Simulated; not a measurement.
The system is EuFe2As2, space group Fmmm.

Symmetry: Fmmm, No. 69, orthorhombic system. Conventional cell: a = 5.498 Å, b = 5.555 Å, c = 12.059 Å, α = 90.00°, β = 90.00°, γ = 90.00°. Eu has 8 As at 3.21 to 3.23 Å nearest. Fe has 4 As at 2.38 Å nearest. Nearest to As lie 4 Fe at 2.38 Å and 4 Eu at 3.21 to 3.23 Å. Farther neighbours are not listed.

```xyz
10
Lattice="0.0000 5.5546 12.0590 2.7492 2.7773 12.0590 2.7492 2.7773 0.0000" Properties=species:S:1:pos:R:3 pbc="T T T"
Eu    0.0000    0.0000    0.0000
Eu    0.0000    2.7773    6.0295
Fe    4.1237    4.1659    9.0442
Fe    4.1237    6.9432   15.0737
Fe    1.3746    1.3886    3.0147
Fe    1.3746    4.1659    9.0442
As    2.7492    2.7773    4.3798
As    2.7492    5.5546   10.4093
As    2.7492    2.7773    7.6792
As    2.7492    5.5546   13.7087
```

Method: PBEsol with U = 6 eV on Eu f; plane-wave spin-polarised DFT, collinear, default PAW files, self-consistent single point. Settings: cutoff 420 eV, 5×10×10 k-mesh, Fermi-Dirac occupations, smearing width 0.1 eV, search for lower states off, initial order antiferro q=(1/2,1/2,0) +-+-+-, supercell matrix ([2, 0, 0], [1, 1, 0], [0, 0, 1]), start orbitals atoms, PAW set soft 2, starting moments 7 -7 2.8 -2.8 2.8 -2.8 0 0 0 0 μB. Functional: PBEsol with U = 6 eV on Eu f. The cell is a database entry; whether it is the phase that this substance takes at low temperature was not checked, so the results belong to this structure alone. The program's own search for lower states was off in the run that this rests on. The 4f shell is half filled, so it carries no orbital moment to first order.

Question: What does the calculation give for the site moment?

By Hund's rule a half-filled 4f shell holds seven parallel spins, so Eu carries about 7 μB. Opposed moments of equal size cancel, so the cell has no net moment. Symmetry leaves 3 kinds of site among the 10 atoms, and equivalent atoms carry values of equal size. Of the site moment by atom, the largest in size is 6.93 μB, on Eu1.

Site moment by atom:

```
atom  site moment (μB)
 Eu1              6.93
 Eu2             -6.93
 Fe3              1.53
 Fe4             -1.53
 Fe5              1.53
 Fe6             -1.53
 As7              0.02
 As8             -0.02
 As9              0.02
As10             -0.02
```

Run time: 2.6 min on 4 threads of Arm Neoverse V1, shared host (SCF, PBEsol+U, spin-polarised, EuFe2As2, 10 atoms, k-mesh 5×10×10, cutoff 420 eV).

[Logs and program files are shortened in this print: banners, set-up blocks, solver, clock and traceback lines can be left out without a mark of their own.]

[Logs are printed without paths, hosts, clocks, repeated set-up lines and the standing remarks that a program may print on its own settings, such as how far it seeks lower states.]

[Hosts, paths, dates, database ids (printed as entryN), source tags and the programs' standing remarks are cut or masked in the printed files.]

[Where a cell is said to come from a database of computed structures, the database is the Materials Project.]
